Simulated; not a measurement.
Computed results, one entry a study.

### K3ClO (Pnma): relaxation for a chemical potential

Symmetry: Pnma, No. 62, orthorhombic system. Conventional cell: a = 7.288 Å, b = 10.143 Å, c = 7.118 Å, α = 90.00°, β = 90.00°, γ = 90.00°. K has 2 O at 2.60 Å and 2 Cl at 3.15 to 3.18 Å nearest. Nearest to K lie 2 O at 2.61 to 2.62 Å and 3 Cl at 3.16 to 3.55 Å. Nearest to Cl lie 8 K at 3.15 to 3.55 Å. Nearest to O lie 6 K at 2.60 to 2.62 Å. Farther neighbours and most contacts between anions are not listed.

```
method                                                               : plane-wave PAW DFT, PBEsol; relaxation of a reference phase for chemical potentials; PAW set soft_1
program                                                              : unnamed code
settings                                                             : cutoff 420 eV, 4×3×4 k-mesh, smearing width 0.01 eV, PAW set soft 1
cost                                                                 : 1 run, 88 s in all on 4 threads of Arm Neoverse V2, shared host (the runs of this entry)
formation energy from K (bcc), Cl (Cl2 molecule) and O (O2 molecule) : -1.431 eV/atom
volume per atom, start and end                                       : 26.79 and 26.31 Å³
cell vectors at the end, lengths                                     : 7.288, 10.143, 7.118 Å
```

The cell shrank by 1.8 % in volume. First to last step the energy falls by 0.019 eV, across changes of basis; the largest move, 0.07 Å, is that of K9 and 7 other atoms alike.

[Logs are printed without paths, hosts, clocks, repeated set-up lines and the standing remarks that a program may print on its own settings, such as how far it seeks lower states.]

[Hosts, paths, dates, database ids (printed as entryN), source tags and the programs' standing remarks are cut or masked in the printed files.]
